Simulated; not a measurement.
**What other settings do to the phonons of LuH2 (Fm-3m)**

Aim: a phonon run on LuH2 (Fm-3m) at the usual settings, then tests of other inputs against it.

Calculated with an electronic-structure code; DFT PBEsol, scalar-relativistic, plane waves, norm-conserving pseudopotentials.

## 1. Set-up

Symmetry: Fm-3m, No. 225, cubic system. Conventional cell: a = 4.954 Å, b = 4.954 Å, c = 4.954 Å, α = 90.00°, β = 90.00°, γ = 90.00°. Nearest to Lu lie 8 H at 2.15 Å. H has 4 Lu at 2.15 Å nearest. Farther neighbours are not listed.

Structure file:

```cif
data_structure
_symmetry_space_group_name_H-M 'Fm-3m'
_symmetry_Int_Tables_number 225
_cell_length_a 4.9542
_cell_length_b 4.9542
_cell_length_c 4.9542
_cell_angle_alpha 90.000
_cell_angle_beta 90.000
_cell_angle_gamma 90.000
_cell_volume 121.60
loop_
_atom_site_label
_atom_site_type_symbol
_atom_site_symmetry_multiplicity
_atom_site_Wyckoff_symbol
_atom_site_fract_x
_atom_site_fract_y
_atom_site_fract_z
_atom_site_occupancy
Lu1 Lu 4 a 0.00000 0.00000 0.00000 1
H1 H 8 c 0.25000 0.75000 0.75000 1
```

## 2. Linear response at the zone centre

The cell comes from relaxations at this level that are not shown. The zone centre is the only wavevector solved here; it holds the modes that light can see, as far as symmetry allows. No field response is asked, since the mesh shows no gap.

Input file input.yaml:

```yaml
crystal:
  lattice:
    - [0.0, 2.4770976385, 2.4770976385]
    - [2.4770976385, 0.0, 2.4770976385]
    - [2.4770976385, 2.4770976385, 0.0]
  atoms:
    - { symbol: Lu, position: [0.0, 0.0, 0.0] }
    - { symbol: H, position: [0.25, 0.25, 0.25] }
    - { symbol: H, position: [0.75, 0.75, 0.75] }
kpoints:
  mp_grid: { grid: [16, 16, 16] }
hamiltonian:
  xc: pbesol
  pseudopotentials: { kind: nc }
scf:
  occupations: { method: methfessel_paxton, width: 0.15 }
output:
  eigenvalues: true
phonons:
  method: dfpt
```

Run with:

```sh
dft run input.yaml --threads 4 --pin off --max-ram 7168MiB --backend cpu --events-out ev --progress --plain --runs-dir out
```

Numbers of over 12 decimals in the logs are rounded to 6 here.

Output:

```text
zone centre: on kpoints.mp_grid the ground state, and the responses unless they are solved on pairs of k-points, stand on 349 of the mesh's 4096 k-points, reduced under 8 symmetry operations, with k and −k counted as one. Each operation leaves every solved displacement unchanged or reverses it
Engine: dft, aarch64-unknown-linux-gnu
Pseudopotentials: kind: nc
Pseudopotential: Lu, nc, valence charge 25, recommended cutoff 1360.569312 eV (normal), Lu.nc.paw (PseudoDojo's, or run here from an input of PseudoDojo's: the run reads no file of this project's for it)
Pseudopotential: H, nc, valence charge 1, recommended cutoff 979.609905 eV (normal), H.nc.paw (PseudoDojo's, or run here from an input of PseudoDojo's: the run reads no file of this project's for it)
Functional definition: PBEsol
  exchange = pbesol_x
  correlation = pbesol_c
Crystal: 3 atoms, lattice volume = 30.399 Å³
Basis set: ecut = 1360.569312 eV, 3479 PW (Γ), exchange–correlation on 90×90×90 points (8 copies of the dense FFT grid, shifted against one another)
Bands: 18, of which v1, the nominal top of the filled ones, is band 14 counted from 1 (13 counted from 0)
Symmetry: 48 space group operations
k-points: 349 of 4096 (irreducible under 8 space group operations, time reversal used)
Non-local potential: Lu, projectors of the file, l = 0: 2, l = 1: 2, l = 2: 2, l = 3: 2
Non-local potential: H, projectors of the file, l = 0: 2, l = 1: 1
Initial density: superposition of atomic densities (chi_scale 0.1, normalization cell, long waves kept (reshape's long-wave potential 0.00 eV rms))
Initial wavefunctions: pseudopotential atomic-orbital guess
Functional: x = pbesol(κ = 0.804, μ = 0.123457), c = pbesol(β = 0.046)
SCF iter   1: F=—  HF=-6740.723618 eV  |F-HF|=—  |Δ(HF+E_count)|=         —  Δρ=8.89e-2  dr2=2.06e0  ethr=3.10e-3  ⟨swp⟩=5.0  Hψ=26056  notcnv=0
preconditioner: auto → Kerker (q_TF=auto, 2.675 Å⁻¹)  [metal: Δε(μ)=0.018 eV  Ē_g=13.388 eV  σ=0.150 eV  W_gap=0.10  n_scr=14 (ndim 8)  ℏωp=33.7 eV  f_vac=0.000  D(μ)=0.66/eV (n_scr^D=0)]
SCF iter   2: F=—  HF=-6740.173923 eV  |F-HF|=—  |Δ(HF+E_count)|=   5.50e-1  S|Δr|=    0.00e0  Δρ=4.16e-2  dr2=5.57e-1  ethr=3.10e-3  ⟨swp⟩=4.0  Hψ=16283  notcnv=0  defer=110
SCF iter   3: F=—  HF=-6739.962728 eV  |F-HF|=—  |Δ(HF+E_count)|=   2.11e-1  S|Δr|=    0.00e0  Δρ=9.16e-3  dr2=2.55e-2  ethr=2.06e-3  ⟨swp⟩=3.0  Hψ=11496  notcnv=0  defer=108
SCF iter   4: F=—  HF=-6739.955351 eV  |F-HF|=—  |Δ(HF+E_count)|=   7.38e-3  S|Δr|=    0.00e0  Δρ=2.78e-3  dr2=1.26e-3  ethr=9.43e-5  ⟨swp⟩=1.5  Hψ=9691  notcnv=0  defer=105
SCF iter   5: F=—  HF=-6739.955611 eV  |F-HF|=—  |Δ(HF+E_count)|=   2.60e-4  S|Δr|=    0.00e0  Δρ=4.48e-4  dr2=5.69e-5  ethr=4.67e-6  ⟨swp⟩=2.0  Hψ=9414  notcnv=0  defer=105
SCF iter   6: F=—  HF=-6739.955623 eV  |F-HF|=—  |Δ(HF+E_count)|=   1.16e-5  S|Δr|=    0.00e0  Δρ=1.54e-4  dr2=5.15e-6  ethr=2.11e-7  ⟨swp⟩=2.1  Hψ=9609  notcnv=0  defer=105
SCF iter   7: F=—  HF=-6739.955638 eV  |F-HF|=—  |Δ(HF+E_count)|=   1.52e-5  S|Δr|=    0.00e0  Δρ=1.98e-5  dr2=8.11e-8  ethr=1.91e-8  ⟨swp⟩=2.0  Hψ=9190  notcnv=0  defer=105
SCF iter   8: F=—  HF=-6739.955807 eV  |F-HF|=—  |Δ(HF+E_count)|=   1.69e-4  S|Δr|=    0.00e0  Δρ=4.75e-6  dr2=3.78e-9  ethr=3.00e-10  ⟨swp⟩=2.1  Hψ=10103  notcnv=0  defer=105
SCF iter   9: F=—  HF=-6739.955807 eV  |F-HF|=—  |Δ(HF+E_count)|=  4.55e-12  S|Δr|=    0.00e0  Δρ=4.73e-7  dr2=3.15e-11  ethr=1.40e-11  ⟨swp⟩=2.1  Hψ=10792  notcnv=0  defer=105
SCF iter  10: F=-6739.955807 eV  HF=-6739.955807 eV  |F-HF|=9.09e-13  |Δ(HF+E_count)|=  1.46e-11  S|Δr|=    0.00e0  Δρ=8.15e-8  dr2=7.52e-13  ethr=1.00e-12  ⟨swp⟩=9.6  Hψ=37938  notcnv=0
SCF 1 converged in 10 iterations: F = -6739.955807 eV  dr2 = 7.52e-13
DFPT response loops at Γ: preconditioner auto → Kerker (q_TF=auto, 2.675 Å⁻¹) (partly filled bands, converged f_vac=0.000); β = 1.00, the filter's whole step (`scf.mixing.beta` (0.50) is not read by the response loops under this deck's `scf.mixing.preconditioner`; to damp them name `kerker` or `kerker_dos`, under which they read `scf.mixing.beta`, and type it under 1.00, their step now; both keys bind the ground state too); Broyden in place of MSR1
SCF converged after 10 iterations
Stability not checked: this state was not tested for a lower state beside it, because cold or Methfessel-Paxton smearing, or corrected tetrahedra, fill the levels in a way that the test cannot read (fill_not_monotonic; see scf.lower_state_search)
Free energy (F): -6739.955807 eV
Harris-Foulkes:  -6739.955807 eV  (|F-HF|=9.09e-13)
Internal energy: -6739.955415 eV  (E = F + TS)
E sigma→0 (E₀):  -6739.955709 eV
Entropy (-TS):   -0.000392 eV (-0.131 meV/atom)
Fermi energy:    14.751933 eV
--- Per-component energies (eV) ---
  E_band       = 38.885266
  E_kinetic    = 4212.978312
  E_local      = -6454.381532  (includes V_loc(G=0)·N_el)
  E_nonlocal   = -1468.519835
  E_hartree    = 2290.835281
  E_xc         = -1023.406189
  E_vxc        = -832.862293  (∫ρ·V_xc dr)
  E_ewald      = -4297.461451
  E_smearing   = -0.000392  (= −TS)
  E_closure    = -0.000000  (closes the sum)
  Σ components = -6739.955807   (vs F -6739.955807, Δ=0.00e0)
--- Band table (eV; the first three rows and the last of 349) ---
  k-point 0: bands = [... 10 lower, 10.1915, 10.1915, 14.4598, 16.1633, 16.1633, 16.1633, 19.1403, 19.1403]
  k-point 1: bands = [... 10 lower, 10.1879, 10.1916, 13.9314, 16.2187, 16.2187, 16.8062, 19.0696, 19.0696]
  k-point 2: bands = [... 10 lower, 10.1780, 10.1919, 13.0977, 16.3626, 16.3626, 17.9598, 18.9138, 18.9138]
  k-point 348: bands = [... 10 lower, 10.1585, 10.4377, 10.4377, 13.6099, 16.5786, 21.0870, 21.5448, 21.5448]
--- Phonons (Γ-DFPT): 2 representative perturbations + reference, on 349 of 4096 k-points (Σ response iterations 7) ---
  k mesh reduced under 8 symmetry operations, with k and −k counted as one. Each operation leaves every solved displacement unchanged or reverses it
  ASR residual: 1.148e-4 → 0.000e0 eV/Å²; symmetrization residual: 1.477e-6 eV/Å²
  ASR residual per site (eV/Å²): 1.15e-4 8.38e-6 8.38e-6
  Γ frequencies (cm⁻¹): 0.00 0.00 0.00 996.20 996.20 996.20 1205.63 1205.63 1205.63
  non-analytic LO–TO correction: not included (Born effective charges unavailable; polar crystals: no LO–TO splitting at Γ)
```

Elapsed: 1.9 min, on 4 threads of Arm Neoverse N1, shared host; peak memory 2.7 GiB; 7.6 min of CPU time.

The column dr2 measures how far the density is from self-consistency, as an energy; F and HF (Harris–Foulkes) agree once it is small.

This step gave:

| Property | Result |
| --- | --- |
| volume per atom | 10.13 Å³ |
| gap on the k-mesh | 0 eV |
| sum-rule residual before enforcement | 1.15e-4 eV/Å² |
| point group | m-3m |
| highest optical mode at the zone centre (no LO-TO term) | 1206 cm⁻¹ |
| lowest optical zone-centre mode | 996.2 cm⁻¹ |

Patterns of degenerate modes are one choice out of their space. Modes at Γ, with each element's share of the kinetic energy:

| mode | frequency (cm⁻¹) | symmetry | Lu % | H % |
| --- | --- | --- | --- | --- |
| 1 | 0.0 | acoustic | 99 | 1 |
| 2 | 0.0 | acoustic | 99 | 1 |
| 3 | 0.0 | acoustic | 99 | 1 |
| 4 | 996.2 | T1u | 1 | 99 |
| 5 | 996.2 | T1u | 1 | 99 |
| 6 | 996.2 | T1u | 1 | 99 |
| 7 | 1205.6 | T2g | 0 | 100 |
| 8 | 1205.6 | T2g | 0 | 100 |
| 9 | 1205.6 | T2g | 0 | 100 |

Displacements in mode 5 (996.2 cm⁻¹), the largest set to 1:
```
Lu1  0.00  0.00 -0.01
H2   0.00  0.09  1.00
H3   0.00  0.09  1.00
```

Displacements in mode 7 (1205.6 cm⁻¹), the largest set to 1:
```
Lu1  0.00  0.00  0.00
H2   0.00  0.13 -1.00
H3   0.00 -0.13  1.00
```

Before it was imposed, the acoustic sum rule was missed by 1.1e-4 eV/Å². Small misses are needed for a sound result but don't prove that mesh and cutoff are converged. The lowest optical mode is real, 996 cm⁻¹.

## 3. Test: a typed displacement of 0.3 Å

The change under test: a typed displacement of 0.3 Å. A short step drowns in force noise and a long one picks up anharmonic terms. Against the base run the input also has finite displacements, to which this key belongs, in place of linear response, in the unit cell and a cap on SCF iterations.

Changes to input.yaml since step 2:

```diff
@@ -16,2 +16,3 @@
   occupations: { method: methfessel_paxton, width: 0.15 }
+  max_iter: 100
 output:
@@ -19,2 +20,4 @@
 phonons:
-  method: dfpt
+  method: fd
+  supercell: [1, 1, 1]
+  amplitude: 0.3
```

Output:

```text
Engine: dft, aarch64-unknown-linux-gnu
Pseudopotentials: kind: nc
Pseudopotential: Lu, nc, valence charge 25, recommended cutoff 1360.569312 eV (normal), Lu.nc.paw (PseudoDojo's, or run here from an input of PseudoDojo's: the run reads no file of this project's for it)
Pseudopotential: H, nc, valence charge 1, recommended cutoff 979.609905 eV (normal), H.nc.paw (PseudoDojo's, or run here from an input of PseudoDojo's: the run reads no file of this project's for it)
Functional definition: PBEsol
  exchange = pbesol_x
  correlation = pbesol_c
Crystal: 3 atoms, lattice volume = 30.399 Å³
Basis set: ecut = 1360.569312 eV, 3479 PW (Γ), exchange–correlation on 90×90×90 points (8 copies of the dense FFT grid, shifted against one another)
Bands: 18, of which v1, the nominal top of the filled ones, is band 14 counted from 1 (13 counted from 0)
Symmetry: 48 space group operations
k-points: 145 of 4096
Non-local potential: Lu, projectors of the file, l = 0: 2, l = 1: 2, l = 2: 2, l = 3: 2
Non-local potential: H, projectors of the file, l = 0: 2, l = 1: 1
Initial density: superposition of atomic densities (chi_scale 0.1, normalization cell, long waves kept (reshape's long-wave potential 0.00 eV rms))
Initial wavefunctions: pseudopotential atomic-orbital guess
Functional: x = pbesol(κ = 0.804, μ = 0.123457), c = pbesol(β = 0.046)
SCF iter   1: F=—  HF=-6740.723643 eV  |F-HF|=—  |Δ(HF+E_count)|=         —  Δρ=8.89e-2  dr2=2.06e0  ethr=3.10e-3  ⟨swp⟩=5.0  Hψ=10819  notcnv=0
preconditioner: auto → Kerker (q_TF=auto, 2.675 Å⁻¹)  [metal: Δε(μ)=0.018 eV  Ē_g=13.388 eV  σ=0.150 eV  W_gap=0.10  n_scr=14 (ndim 8)  ℏωp=33.7 eV  f_vac=0.000  D(μ)=0.66/eV (n_scr^D=0)]
SCF iter   2: F=—  HF=-6740.173917 eV  |F-HF|=—  |Δ(HF+E_count)|=   5.50e-1  S|Δr|=    0.00e0  Δρ=4.16e-2  dr2=5.57e-1  ethr=3.10e-3  ⟨swp⟩=4.0  Hψ=6766  notcnv=0  defer=53
SCF iter   3: F=—  HF=-6739.962701 eV  |F-HF|=—  |Δ(HF+E_count)|=   2.11e-1  S|Δr|=    0.00e0  Δρ=9.16e-3  dr2=2.55e-2  ethr=2.06e-3  ⟨swp⟩=3.0  Hψ=4791  notcnv=0  defer=52
SCF iter   4: F=—  HF=-6739.955347 eV  |F-HF|=—  |Δ(HF+E_count)|=   7.35e-3  S|Δr|=    0.00e0  Δρ=2.77e-3  dr2=1.26e-3  ethr=9.43e-5  ⟨swp⟩=1.5  Hψ=4000  notcnv=0  defer=50
SCF iter   5: F=—  HF=-6739.955639 eV  |F-HF|=—  |Δ(HF+E_count)|=   2.91e-4  S|Δr|=    0.00e0  Δρ=4.51e-4  dr2=5.77e-5  ethr=4.68e-6  ⟨swp⟩=2.0  Hψ=3902  notcnv=0  defer=50
SCF iter   6: F=—  HF=-6739.955615 eV  |F-HF|=—  |Δ(HF+E_count)|=   2.42e-5  S|Δr|=    0.00e0  Δρ=1.55e-4  dr2=5.22e-6  ethr=2.14e-7  ⟨swp⟩=2.1  Hψ=3988  notcnv=0  defer=50
SCF iter   7: F=—  HF=-6739.955636 eV  |F-HF|=—  |Δ(HF+E_count)|=   2.16e-5  S|Δr|=    0.00e0  Δρ=1.96e-5  dr2=8.24e-8  ethr=1.93e-8  ⟨swp⟩=2.0  Hψ=3767  notcnv=0  defer=50
SCF iter   8: F=—  HF=-6739.955807 eV  |F-HF|=—  |Δ(HF+E_count)|=   1.71e-4  S|Δr|=    0.00e0  Δρ=4.65e-6  dr2=3.57e-9  ethr=3.05e-10  ⟨swp⟩=2.0  Hψ=4225  notcnv=0  defer=50
SCF iter   9: F=-6739.955807 eV  HF=-6739.955807 eV  |F-HF|=3.64e-12  |Δ(HF+E_count)|=  1.09e-10  S|Δr|=    0.00e0  Δρ=5.36e-7  dr2=3.94e-11  ethr=3.70e-12  ⟨swp⟩=8.8  Hψ=13804  notcnv=0
SCF 1 converged in 9 iterations: F = -6739.955807 eV  dr2 = 3.94e-11
Symmetry: 8 space group operations
k-points: 349 of 4096 (time reversal used)
[...]
SCF 2 converged in 10 iterations: F = -6739.630183 eV  dr2 = 7.55e-12
Symmetry: 4 space group operations
k-points: 621 of 4096 (time reversal used)
```

The job ended after 69 s (4 threads; peak memory 1.7 GiB).

The run was cut off at the time limit after its SCF cycle had converged; no result of it is taken.

The program's message: “Warning: RAYON_NUM_THREADS=4 ignor”

The fault put into the input: a displacement far too long.

## 4. Test: Gaussian smearing 0.3 eV

The change under test: Gaussian smearing 0.3 eV. Smearing changes how the states near the Fermi level or the gap screen a displacement. Against the base run the input also has a 2×2×2 q mesh.

input.yaml, the sections that differ from step 3:

```yaml
scf:
  occupations: { method: gaussian, width: 0.3 }
phonons:
  method: dfpt
  qmesh: [2, 2, 2]
  temperatures: { t_max: 1000, t_step: 50 }
  qpath:
    path:
      - [[0.0, 0.0, 0.0], [0.5, 0.0, 0.5], [0.625, 0.25, 0.625]]
      - [[0.375, 0.375, 0.75], [0.0, 0.0, 0.0], [0.5, 0.5, 0.5], [0.5, 0.25, 0.75], [0.5, 0.0, 0.5]]
    npoints: 10
# crystal, kpoints, hamiltonian, output: as in step 3
```

Output:

```text
Engine: dft, aarch64-unknown-linux-gnu
Pseudopotentials: kind: nc
Pseudopotential: Lu, nc, valence charge 25, recommended cutoff 1360.569312 eV (normal), Lu.nc.paw (PseudoDojo's, or run here from an input of PseudoDojo's: the run reads no file of this project's for it)
Pseudopotential: H, nc, valence charge 1, recommended cutoff 979.609905 eV (normal), H.nc.paw (PseudoDojo's, or run here from an input of PseudoDojo's: the run reads no file of this project's for it)
Functional definition: PBEsol
  exchange = pbesol_x
  correlation = pbesol_c
Crystal: 3 atoms, lattice volume = 30.399 Å³
Basis set: ecut = 1360.569312 eV, 3479 PW (Γ), exchange–correlation on 90×90×90 points (8 copies of the dense FFT grid, shifted against one another)
Bands: 18, of which v1, the nominal top of the filled ones, is band 14 counted from 1 (13 counted from 0)
Symmetry: 48 space group operations
k-points: 145 of 4096
Non-local potential: Lu, projectors of the file, l = 0: 2, l = 1: 2, l = 2: 2, l = 3: 2
Non-local potential: H, projectors of the file, l = 0: 2, l = 1: 1
Initial density: superposition of atomic densities (chi_scale 0.1, normalization cell, long waves kept (reshape's long-wave potential 0.00 eV rms))
Initial wavefunctions: pseudopotential atomic-orbital guess
Functional: x = pbesol(κ = 0.804, μ = 0.123457), c = pbesol(β = 0.046)
SCF iter   1: F=—  HF=-6740.736749 eV  |F-HF|=—  |Δ(HF+E_count)|=         —  Δρ=8.89e-2  dr2=2.06e0  ethr=3.10e-3  ⟨swp⟩=4.0  Hψ=10573  notcnv=0
preconditioner: auto → Kerker (q_TF=auto, 2.675 Å⁻¹)  [metal: Δε(μ)=0.018 eV  Ē_g=13.388 eV  σ=0.300 eV  W_gap=0.03  n_scr=14 (ndim 8)  ℏωp=33.7 eV  f_vac=0.000  D(μ)=0.57/eV (n_scr^D=0)]
SCF iter   2: F=—  HF=-6740.187006 eV  |F-HF|=—  |Δ(HF+E_count)|=   5.50e-1  Δρ=4.16e-2  dr2=5.57e-1  ethr=3.10e-3  ⟨swp⟩=3.1  Hψ=6273  notcnv=0  defer=26
SCF iter   3: F=—  HF=-6739.975783 eV  |F-HF|=—  |Δ(HF+E_count)|=   2.11e-1  Δρ=9.17e-3  dr2=2.55e-2  ethr=2.06e-3  ⟨swp⟩=1.6  Hψ=3983  notcnv=0  defer=26
SCF iter   4: F=—  HF=-6739.968365 eV  |F-HF|=—  |Δ(HF+E_count)|=   7.42e-3  Δρ=2.78e-3  dr2=1.27e-3  ethr=9.46e-5  ⟨swp⟩=1.5  Hψ=4006  notcnv=0  defer=23
SCF iter   5: F=—  HF=-6739.968683 eV  |F-HF|=—  |Δ(HF+E_count)|=   3.18e-4  Δρ=4.52e-4  dr2=5.87e-5  ethr=4.70e-6  ⟨swp⟩=2.0  Hψ=3918  notcnv=0  defer=23
SCF iter   6: F=—  HF=-6739.968657 eV  |F-HF|=—  |Δ(HF+E_count)|=   2.60e-5  Δρ=1.57e-4  dr2=5.31e-6  ethr=2.17e-7  ⟨swp⟩=2.1  Hψ=4015  notcnv=0  defer=23
SCF iter   7: F=—  HF=-6739.968657 eV  |F-HF|=—  |Δ(HF+E_count)|=   8.26e-7  Δρ=1.97e-5  dr2=8.08e-8  ethr=1.97e-8  ⟨swp⟩=2.0  Hψ=3643  notcnv=0  defer=23
SCF iter   8: F=—  HF=-6739.968836 eV  |F-HF|=—  |Δ(HF+E_count)|=   1.80e-4  Δρ=4.70e-6  dr2=3.46e-9  ethr=2.99e-10  ⟨swp⟩=2.0  Hψ=4275  notcnv=0  defer=23
SCF iter   9: F=—  HF=-6739.968836 eV  |F-HF|=—  |Δ(HF+E_count)|=  2.39e-10  Δρ=5.02e-7  dr2=3.56e-11  ethr=1.28e-11  ⟨swp⟩=2.1  Hψ=4391  notcnv=0  defer=23
SCF iter  10: F=-6739.968836 eV  HF=-6739.968836 eV  |F-HF|=0.00e0  |Δ(HF+E_count)|=  1.46e-11  Δρ=7.54e-8  dr2=6.47e-13  ethr=1.00e-12  ⟨swp⟩=9.0  Hψ=16478  notcnv=0
SCF 1 converged in 10 iterations: F = -6739.968836 eV  dr2 = 6.47e-13
phonons: the bands overlap, so this run is a metal and interpolates without the dipole-dipole term. If the crystal is really an insulator or semiconductor, its LO-TO splitting is missing
NSCF: frozen V_eff on 145 k-points
WARN: eigensolver did not converge in 7 slots of this pass, the one above among them; of largest residual over every band (k=144): 1 band(s) unlocked (lowest unlocked band 17, counted from 0; max residual 2.65e-4 eV among the unlocked bands, 2.65e-4 eV over every band); of lowest unlocked band (k=63): band 17
NSCF: frozen V_eff on 349 k-points
DFPT response loops at q = (0, 0, 0) (fractional): preconditioner auto → Kerker (q_TF=auto, 2.675 Å⁻¹) (partly filled bands, converged f_vac=0.000); β = 1.00, the filter's whole step (`scf.mixing.beta` (0.50) is not read by the response loops under this deck's `scf.mixing.preconditioner`; to damp them name `kerker` or `kerker_dos`, under which they read `scf.mixing.beta`, and type it under 1.00, their step now; both keys bind the ground state too); Broyden in place of MSR1
NSCF: frozen V_eff on 2196 k-points
DFPT response loops at q = (0, 0, -0.5) (fractional): mixed as the last ones told, above
phonons.qmesh, q = [0.0000, 0.0000, -0.5000]: its response loops start from zero, take more passes and end by a threshold: the memory limit or budget leaves too little room for the subspace of the ground state's own states beside the solves, or none could be made (phonons.method)
```

Elapsed: 5.3 min, on 4 threads; peak memory 4.8 GiB.

The run was cut off at the time limit after its SCF cycle had converged; no result of it is taken.

The program's message: “Warning: RAYON_NUM_THREADS=4 ignor”

[end of part 1 of 2]

[Logs are printed without paths, hosts, clocks, repeated set-up lines and the standing remarks that a program may print on its own settings, such as how far it seeks lower states.]

[Hosts, paths, dates, database ids (printed as entryN), source tags and the programs' standing remarks are cut or masked in the printed files.]
